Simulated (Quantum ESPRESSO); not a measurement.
# BAs: deformation potentials from strained cells

What does a small strain do to the gap and valleys of BAs? The cell was relaxed beforehand at this level; its volume lies 4.3 % under that of the starting entry.

Method: DFT LDA, scalar-relativistic, plane waves, GBRV ultrasoft pseudopotentials, in Quantum ESPRESSO 7.5.

### Step 1. The starting structure

It takes space group P6_3mc (No. 186, hexagonal). The conventional cell has a = 3.341 Å, b = 3.341 Å, c = 5.531 Å, α = 90.00°, β = 90.00°, γ = 120.00°. B has 4 As at 2.05 to 2.07 Å nearest. Nearest to As lie 4 B at 2.05 to 2.07 Å. Farther neighbours are not listed.

### Step 2. Ground state

The self-consistent density of the unstrained cell, on which its band runs build.

The input, scf.in:

```
&CONTROL
  calculation = 'scf'
  prefix      = 'x'
  outdir      = './tmp'
  pseudo_dir  = './pseudo'
  tprnfor     = .true.
  tstress     = .true.
/
&SYSTEM
  ibrav       = 0
  nat         = 4
  ntyp        = 2
  ecutwfc     = 40.0
  ecutrho     = 240.0
  occupations = 'fixed'
  nbnd        = 10
/
&ELECTRONS
  conv_thr         = 1.0d-12
  mixing_beta      = 0.7
  electron_maxstep = 100
/
ATOMIC_SPECIES
 B      10.8100  B.upf
 As     74.9216  As.upf
CELL_PARAMETERS angstrom
     3.340624237    0.000000000    0.000000000
    -1.670312119    2.893065454    0.000000000
     0.000000000    0.000000000    5.531452356
ATOMIC_POSITIONS crystal
 B      0.333333333   0.666666667   0.374548371
 B      0.666666667   0.333333333   0.874548371
 As     0.333333333   0.666666667   0.000450629
 As     0.666666667   0.333333333   0.500450629
K_POINTS automatic
 9 9 4 0 0 0
```

Launch:

```
$ OMP_NUM_THREADS=1 mpirun -n 4 pw.x -nk 4 -in scf.in > scf.out
```

What it wrote:

```text
Program PWSCF v.7.5

     This program is part of the open-source Quantum ESPRESSO suite
     for quantum simulation of materials; please cite
         "P. Giannozzi et al., J. Phys.:Condens. Matter 21 395502 (2009);
         "P. Giannozzi et al., J. Phys.:Condens. Matter 29 465901 (2017);
         "P. Giannozzi et al., J. Chem. Phys. 152 154105 (2020);
     in publications or presentations arising from this work. More details at

     Message from routine setup:
[...]
Total force =     0.000001     Total SCF correction =     0.000000

     Computing stress (Cartesian axis) and pressure

          total   stress  (Ry/bohr**3)                   (kbar)     P=       -0.14
  -0.00000099  -0.00000000   0.00000000           -0.15       -0.00        0.00
  -0.00000000  -0.00000099   0.00000000           -0.00       -0.15        0.00
   0.00000000   0.00000000  -0.00000084            0.00        0.00       -0.12

     Writing all to output data dir ./tmp/x.save/ :
     XML data file, charge density, pseudopotentials, collected wavefunctions

   JOB DONE.
[key lines of the parts left out:]
!    total energy              =     -92.38224131 Ry
convergence has been achieved in  18 iterations
```

The job ended after 5.1 s (4 MPI ranks of Arm Neoverse V2, shared host; peak memory 0.08 GiB; 20 s of CPU time).

Numbers from this step:

* free energy: -1256.9244 eV
* energy per atom: -314.2311 eV
* volume per atom: 13.36 Å³
* pressure: -0.01400 GPa
* gap on the ground-state mesh: 1.083 eV

At this level the gap is 1.08 eV on the k-mesh of the self-consistent run, which can miss the band edges.

### Step 3. Curvature at the band edges

The curvature is taken from levels at small steps around each extremum, in 13 directions and at two step lengths.

The input, bands.in:

```
&CONTROL
  verbosity = 'high'
  calculation = 'bands'
  prefix      = 'x'
  outdir      = './tmp'
  pseudo_dir  = './pseudo'
/
&SYSTEM
  nbnd = 18
  ibrav       = 0
  nat         = 4
  ntyp        = 2
  ecutwfc     = 40.0
  ecutrho     = 240.0
  occupations = 'fixed'
/
&ELECTRONS
  diago_full_acc = .true.
  diago_thr_init = 1.0d-9
  conv_thr         = 1.0d-12
  mixing_beta      = 0.7
  electron_maxstep = 100
/
ATOMIC_SPECIES
 B      10.8100  B.upf
 As     74.9216  As.upf
CELL_PARAMETERS angstrom
     3.340624237    0.000000000    0.000000000
    -1.670312119    2.893065454    0.000000000
     0.000000000    0.000000000    5.531452356
ATOMIC_POSITIONS crystal
 B      0.333333333   0.666666667   0.374548371
 B      0.666666667   0.333333333   0.874548371
 As     0.333333333   0.666666667   0.000450629
 As     0.666666667   0.333333333   0.500450629
K_POINTS crystal
 159
   0.000000000 -0.500000000  0.000000000 1
   0.021267074 -0.510633537  0.000000000 1
   0.000000000 -0.481582173  0.000000000 1
   0.000000000 -0.500000000  0.035214319 1
   0.015038093 -0.494495676  0.000000000 1
   0.015038093 -0.520542416  0.000000000 1
   0.015038093 -0.507519046  0.024900284 1
   0.015038093 -0.507519046 -0.024900284 1
      [... 151 more points cut here ...]
```

Launch:

```
$ OMP_NUM_THREADS=1 mpirun -n 4 pw.x -nk 4 -in bands.in > bands.out
```

What it wrote:

```text
[banner, memory and clock lines left out]
Program PWSCF v.7.5

     Atomic positions and unit cell read from directory:
     ./tmp/x.save/

     Message from routine setup:
     using ibrav=0 with symmetry is DISCOURAGED, use correct ibrav instead

     G-vector sticks info

     bravais-lattice index     =            0
     lattice parameter (alat)  =       6.3129  a.u.
     unit-cell volume          =     360.7627 (a.u.)^3
     number of atoms/cell      =            4
     number of atomic types    =            2
     number of electrons       =        16.00
[...]
-4.1509  -2.8469   0.2289   1.5557   2.5747   4.5088   4.7591   6.7471
[...]
20.1278  21.3457

          k = 0.0000-0.5561 0.0000 (  1553 PWs)   bands (ev):

[...]
20.1193  21.3699

          k = 0.0000-0.5774 0.0213 (  1562 PWs)   bands (ev):

[...]
20.1131  21.3891

     [... levels at further points cut ...]
          k = 0.0092-0.0092-0.0092 (  1525 PWs)   bands (ev):

    -6.9524  -4.1115  -0.2738   6.7342   6.7461   8.4651   8.8585   8.8682
    11.1631  11.5978  11.6064  11.9840  14.1978  14.6404  14.6479  17.6163
    18.7904  18.8157

     XML data file, pseudopotentials, collected wavefunctions
```

It took 17 s on 4 MPI ranks; peak memory 0.08 GiB.

This step gave:

```
gap                             : 1.043 eV
least direct gap at the extrema : 2.275 eV
```

Principal masses from central differences at 0.008 and 0.03 1/Å; none where several bands meet, where no mass tensor could be fitted or where the gap at the point is too small for a parabola; 0.04 and 0.08 1/Å away from Γ, extrapolated to zero step, since the plane-wave count jumps with k. Band extrema:

```csv
band,point,k1,k2,k3,valleys in the zone,degeneracy,E - E_VBM (eV),direct gap there (eV),m1 (m_e),m2 (m_e),m3 (m_e),DOS mass of one valley (m_e),conductivity mass (m_e),non-parabolicity (1/eV)
conduction,M,0,-0.5,0,3,1,1.043,3.137,0.122,1.21,1.38,0.589,0.309,-
conduction,K,0.3333,0.3333,0,2,1,1.173,5.855,0.243,0.419,0.419,0.35,0.338,-
valence,Γ,0,0,0,1,2,0,2.275,-,-,-,-,-,-
```

The refined gap is 1.043 eV, 39 meV under the value on the ground-state mesh, which misses an extremum.

### Step 4. Ground state of the strained cell: uniform, +1 %

Uniform scaling of the cell gives the volume potentials and the stiffness against it.

The cell differs from the one that the last finished run ended in (a 3.341 → 3.374 Å, b 3.341 → 3.374 Å, c 5.531 → 5.587 Å).

The input, relax.in:

```
&CONTROL
  calculation   = 'relax'
  prefix        = 'x'
  outdir        = './tmp'
  pseudo_dir    = './pseudo'
  tprnfor       = .true.
  tstress       = .true.
  forc_conv_thr = 1.5d-04
  etot_conv_thr = 1.0d-06
  nstep         = 40
/
&SYSTEM
  ibrav       = 0
  nat         = 4
  ntyp        = 2
  ecutwfc     = 40.0
  ecutrho     = 240.0
  occupations = 'fixed'
  nbnd        = 10
/
&ELECTRONS
  conv_thr         = 1.0d-10
  mixing_beta      = 0.7
  electron_maxstep = 100
/
&IONS
/
ATOMIC_SPECIES
 B      10.8100  B.upf
 As     74.9216  As.upf
CELL_PARAMETERS angstrom
     3.374030480    0.000000000    0.000000000
    -1.687015240    2.921996108    0.000000000
     0.000000000    0.000000000    5.586766880
ATOMIC_POSITIONS crystal
 B      0.333333333   0.666666667   0.374548371
 B      0.666666667   0.333333333   0.874548371
 As     0.333333333   0.666666667   0.000450629
 As     0.666666667   0.333333333   0.500450629
K_POINTS automatic
 6 6 4 0 0 0
```

Launch:

```
$ OMP_NUM_THREADS=1 mpirun -n 4 pw.x -nk 4 -in relax.in > relax.out
```

What it wrote:

```text
[banner, memory and clock lines left out]
Program PWSCF v.7.5

     Message from routine setup:
     using ibrav=0 with symmetry is DISCOURAGED, use correct ibrav instead

     G-vector sticks info

     bravais-lattice index     =            0
     lattice parameter (alat)  =       6.3760  a.u.
     unit-cell volume          =     371.6942 (a.u.)^3
     number of atoms/cell      =            4
     number of atomic types    =            2
     number of electrons       =        16.00
[...]
bfgs converged in   3 scf cycles and   2 bfgs steps
     (criteria: energy <  1.0E-06 Ry, force <  1.5E-04 Ry/Bohr)

     End of BFGS Geometry Optimization

     Final energy             =     -92.3791376653 Ry

     File ./tmp/x.bfgs deleted, as requested
Begin final coordinates

ATOMIC_POSITIONS (crystal)
[...]
As               0.3333333330        0.6666666670        0.0003166684
As               0.6666666670        0.3333333330        0.5003166684
End final coordinates

     XML data file, charge density, pseudopotentials, collected wavefunctions
[key lines of the parts left out:]
!    total energy              =     -92.37913767 Ry
convergence has been achieved in   5 iterations
```

It took 6.5 s on 4 MPI ranks; peak memory 0.23 GiB.

Hardly anything moved in the relaxation; the energy changed by under 0.2 meV an atom.

A gap read on the k-mesh alone can miss the band edges.

### Step 5. Strained cell: uniform, +1 %

The levels at the band extrema in this cell.

The input, bands.in:

```
&CONTROL
  verbosity = 'high'
  calculation   = 'bands'
  prefix        = 'x'
  outdir        = './tmp'
  pseudo_dir    = './pseudo'
/
&SYSTEM
  nbnd = 16
  ibrav       = 0
  nat         = 4
  ntyp        = 2
  ecutwfc     = 40.0
  ecutrho     = 240.0
  occupations = 'fixed'
/
&ELECTRONS
  diago_full_acc = .true.
  diago_thr_init = 1.0d-9
  conv_thr         = 1.0d-10
  mixing_beta      = 0.7
  electron_maxstep = 100
/
ATOMIC_SPECIES
 B      10.8100  B.upf
 As     74.9216  As.upf
CELL_PARAMETERS angstrom
     3.374030480    0.000000000    0.000000000
    -1.687015240    2.921996108    0.000000000
     0.000000000    0.000000000    5.586766880
ATOMIC_POSITIONS crystal
 B      0.333333333   0.666666667   0.374682332
 B      0.666666667   0.333333333   0.874682332
 As     0.333333333   0.666666667   0.000316668
 As     0.666666667   0.333333333   0.500316668
K_POINTS crystal
 5
   0.500000000  0.500000000  0.000000000 1
   0.000000000  0.500000000  0.000000000 1
   0.500000000  0.000000000  0.000000000 1
   0.333333333  0.333333333  0.000000000 1
   0.000000000  0.000000000  0.000000000 1
```

Launch:

```
$ OMP_NUM_THREADS=1 mpirun -n 4 pw.x -nk 4 -in bands.in > bands.out
```

What it wrote:

```text
[banner, memory and clock lines left out]
Program PWSCF v.7.5

     Atomic positions and unit cell read from directory:
     ./tmp/x.save/

     Message from routine setup:
     using ibrav=0 with symmetry is DISCOURAGED, use correct ibrav instead

     G-vector sticks info

     bravais-lattice index     =            0
     lattice parameter (alat)  =       6.3760  a.u.
     unit-cell volume          =     371.6942 (a.u.)^3
     number of atoms/cell      =            4
     number of atomic types    =            2
     number of electrons       =        16.00
[...]
k = 0.0000 0.5774 0.0000 (  1586 PWs)   bands (ev):

    -4.3827  -3.1135  -0.0295   1.2790   2.3484   4.2625   4.5010   6.4248
[...]
k = 0.5000 0.2887 0.0000 (  1586 PWs)   bands (ev):

[...]
k = 0.3333 0.5774 0.0000 (  1590 PWs)   bands (ev):

[...]
[... levels at further points cut ...]
          k = 0.0000 0.0000 0.0000 (  1605 PWs)   bands (ev):

    -7.0842  -4.3465  -0.4546   6.4018   6.4018   8.0967   8.4576   8.4576
    10.5829  11.1770  11.1770  11.5013  13.3697  14.1368  14.1368  17.1025

     XML data file, pseudopotentials, collected wavefunctions
```

Wall time 1.6 s (4 MPI ranks); peak memory 0.23 GiB.

From the highest filled level of the list; bands 1 to 8 are filled. Levels at the listed points:

```csv
k1,k2,k3,band 6 (eV),band 7 (eV),band 8 (eV),band 9 (eV),band 10 (eV),band 11 (eV)
0.5,0.5,0,-4.195,-3.957,-2.033,1.073,3.628,4.138
0,0.5,0,-4.195,-3.957,-2.033,1.073,3.628,4.138
0.5,0,0,-4.195,-3.957,-2.033,1.073,3.628,4.138
0.3333,0.3333,0,-4.755,-4.755,-4.527,1.295,6.054,6.054
0,0,0,-0.3609,0,0,2.125,2.719,2.719
```

### Step 6. Ground state of the strained cell: uniform, -1 %

The opposite sign, so that central differences cancel the even orders.

The cell differs from the one that the last finished run ended in (a 3.374 → 3.307 Å, b 3.374 → 3.307 Å, c 5.587 → 5.476 Å).

Edit relax.in of step 4 so:

```diff
@@ -31,5 +31,5 @@
 CELL_PARAMETERS angstrom
-     3.374030480    0.000000000    0.000000000
-    -1.687015240    2.921996108    0.000000000
-     0.000000000    0.000000000    5.586766880
+     3.307217995    0.000000000    0.000000000
+    -1.653608998    2.864134799    0.000000000
+     0.000000000    0.000000000    5.476137832
 ATOMIC_POSITIONS crystal
```

Launch:

```
$ OMP_NUM_THREADS=1 mpirun -n 4 pw.x -nk 4 -in relax.in > relax.out
```

What it wrote:

```text
[banner, memory and clock lines left out]
Program PWSCF v.7.5

     Message from routine setup:
     using ibrav=0 with symmetry is DISCOURAGED, use correct ibrav instead

     G-vector sticks info

     bravais-lattice index     =            0
     lattice parameter (alat)  =       6.2497  a.u.
     unit-cell volume          =     350.0477 (a.u.)^3
     number of atoms/cell      =            4
     number of atomic types    =            2
     number of electrons       =        16.00
[...]
bfgs converged in   2 scf cycles and   1 bfgs steps
     (criteria: energy <  1.0E-06 Ry, force <  1.5E-04 Ry/Bohr)

     End of BFGS Geometry Optimization

     Final energy             =     -92.3788631014 Ry

     File ./tmp/x.bfgs deleted, as requested
Begin final coordinates

ATOMIC_POSITIONS (crystal)
[...]
As               0.3333333330        0.6666666670        0.0004808800
As               0.6666666670        0.3333333330        0.5004808800
End final coordinates

     XML data file, charge density, pseudopotentials, collected wavefunctions
[key lines of the parts left out:]
!    total energy              =     -92.37886310 Ry
convergence has been achieved in   3 iterations
```

It took 4 s on 4 MPI ranks; peak memory 0.23 GiB.

Hardly anything moved in the relaxation; the energy changed by under 0.2 meV an atom.

### Step 7. Strained cell: uniform, -1 %

Edit bands.in of step 5 so:

```diff
@@ -27,10 +27,10 @@
 CELL_PARAMETERS angstrom
-     3.374030480    0.000000000    0.000000000
-    -1.687015240    2.921996108    0.000000000
-     0.000000000    0.000000000    5.586766880
+     3.307217995    0.000000000    0.000000000
+    -1.653608998    2.864134799    0.000000000
+     0.000000000    0.000000000    5.476137832
 ATOMIC_POSITIONS crystal
- B      0.333333333   0.666666667   0.374682332
- B      0.666666667   0.333333333   0.874682332
- As     0.333333333   0.666666667   0.000316668
- As     0.666666667   0.333333333   0.500316668
+ B      0.333333333   0.666666667   0.374518120
+ B      0.666666667   0.333333333   0.874518120
+ As     0.333333333   0.666666667   0.000480880
+ As     0.666666667   0.333333333   0.500480880
 K_POINTS crystal
```

Launch:

```
$ OMP_NUM_THREADS=1 mpirun -n 4 pw.x -nk 4 -in bands.in > bands.out
```

What it wrote:

```text
[banner, memory and clock lines left out]
Program PWSCF v.7.5

     Atomic positions and unit cell read from directory:
     ./tmp/x.save/

     Message from routine setup:
     using ibrav=0 with symmetry is DISCOURAGED, use correct ibrav instead

     G-vector sticks info

     bravais-lattice index     =            0
     lattice parameter (alat)  =       6.2497  a.u.
     unit-cell volume          =     350.0477 (a.u.)^3
     number of atoms/cell      =            4
     number of atomic types    =            2
     number of electrons       =        16.00
[...]
k = 0.0000 0.5774 0.0000 (  1500 PWs)   bands (ev):

    -3.9148  -2.5717   0.4919   1.8383   2.8151   4.8383   5.0395   7.1513
[...]
k = 0.5000 0.2887 0.0000 (  1500 PWs)   bands (ev):

[...]
k = 0.3333 0.5774 0.0000 (  1458 PWs)   bands (ev):

[...]
[... levels at further points cut ...]
          k = 0.0000 0.0000 0.0000 (  1521 PWs)   bands (ev):

    -6.8173  -3.8612  -0.0915   7.1171   7.1171   8.8929   9.3098   9.3098
    11.7380  12.0414  12.0414  12.4589  15.0443  15.1676  15.1676  18.1288

     XML data file, pseudopotentials, collected wavefunctions
```

Wall time 1.6 s (4 MPI ranks); peak memory 0.23 GiB.

From the highest filled level of the list; bands 1 to 8 are filled. Levels at the listed points:

```csv
k1,k2,k3,band 6 (eV),band 7 (eV),band 8 (eV),band 9 (eV),band 10 (eV),band 11 (eV)
0.5,0.5,0,-4.472,-4.27,-2.159,1.007,3.754,4.223
0,0.5,0,-4.472,-4.27,-2.159,1.007,3.754,4.223
0.5,0,0,-4.472,-4.27,-2.159,1.007,3.754,4.223
0.3333,0.3333,0,-5.089,-5.089,-4.844,1.051,6.412,6.412
0,0,0,-0.417,0,0,2.428,2.732,2.732
```

### Step 8. Ground state of the strained cell: along x, +1 %

A stretch along x gives the potentials and stresses for that axis.

The cell differs from the one that the last finished run ended in (a 3.307 → 3.374 Å, b 3.307 → 3.349 Å, c 5.476 → 5.531 Å, γ 120.0 → 120.2°).

Edit relax.in of step 6 so:

```diff
@@ -31,5 +31,5 @@
 CELL_PARAMETERS angstrom
-     3.307217995    0.000000000    0.000000000
-    -1.653608998    2.864134799    0.000000000
-     0.000000000    0.000000000    5.476137832
+     3.374030480    0.000000000    0.000000000
+    -1.687015240    2.893065454    0.000000000
+     0.000000000    0.000000000    5.531452356
 ATOMIC_POSITIONS crystal
```

Launch:

```
$ OMP_NUM_THREADS=1 mpirun -n 4 pw.x -nk 4 -in relax.in > relax.out
```

What it wrote:

```text
[banner, memory and clock lines left out]
Program PWSCF v.7.5

     Message from routine setup:
     using ibrav=0 with symmetry is DISCOURAGED, use correct ibrav instead

     G-vector sticks info

     bravais-lattice index     =            0
     lattice parameter (alat)  =       6.3760  a.u.
     unit-cell volume          =     364.3704 (a.u.)^3
     number of atoms/cell      =            4
     number of atomic types    =            2
     number of electrons       =        16.00
[...]
bfgs converged in   4 scf cycles and   3 bfgs steps
     (criteria: energy <  1.0E-06 Ry, force <  1.5E-04 Ry/Bohr)

     End of BFGS Geometry Optimization

     Final energy             =     -92.3802720865 Ry

     File ./tmp/x.bfgs deleted, as requested
Begin final coordinates

ATOMIC_POSITIONS (crystal)
[...]
As               0.3329489166        0.6658978341        0.0001611362
As               0.6670510834        0.3341021659        0.5001611362
End final coordinates

     XML data file, charge density, pseudopotentials, collected wavefunctions
[key lines of the parts left out:]
!    total energy              =     -92.38027209 Ry
convergence has been achieved in   3 iterations
```

The job ended after 9.8 s (4 MPI ranks; peak memory 0.23 GiB).

Hardly anything moved in the relaxation; the energy changed by under 0.2 meV an atom.

[end of part 1 of 2]

[Launcher and loader lines and one remark on files are left out of these logs.]

[Logs are printed without paths, hosts, clocks, repeated set-up lines and the standing remarks that a program may print on its own settings, such as how far it seeks lower states.]

[Hosts, paths, dates, database ids (printed as entryN), source tags and the programs' standing remarks are cut or masked in the printed files.]
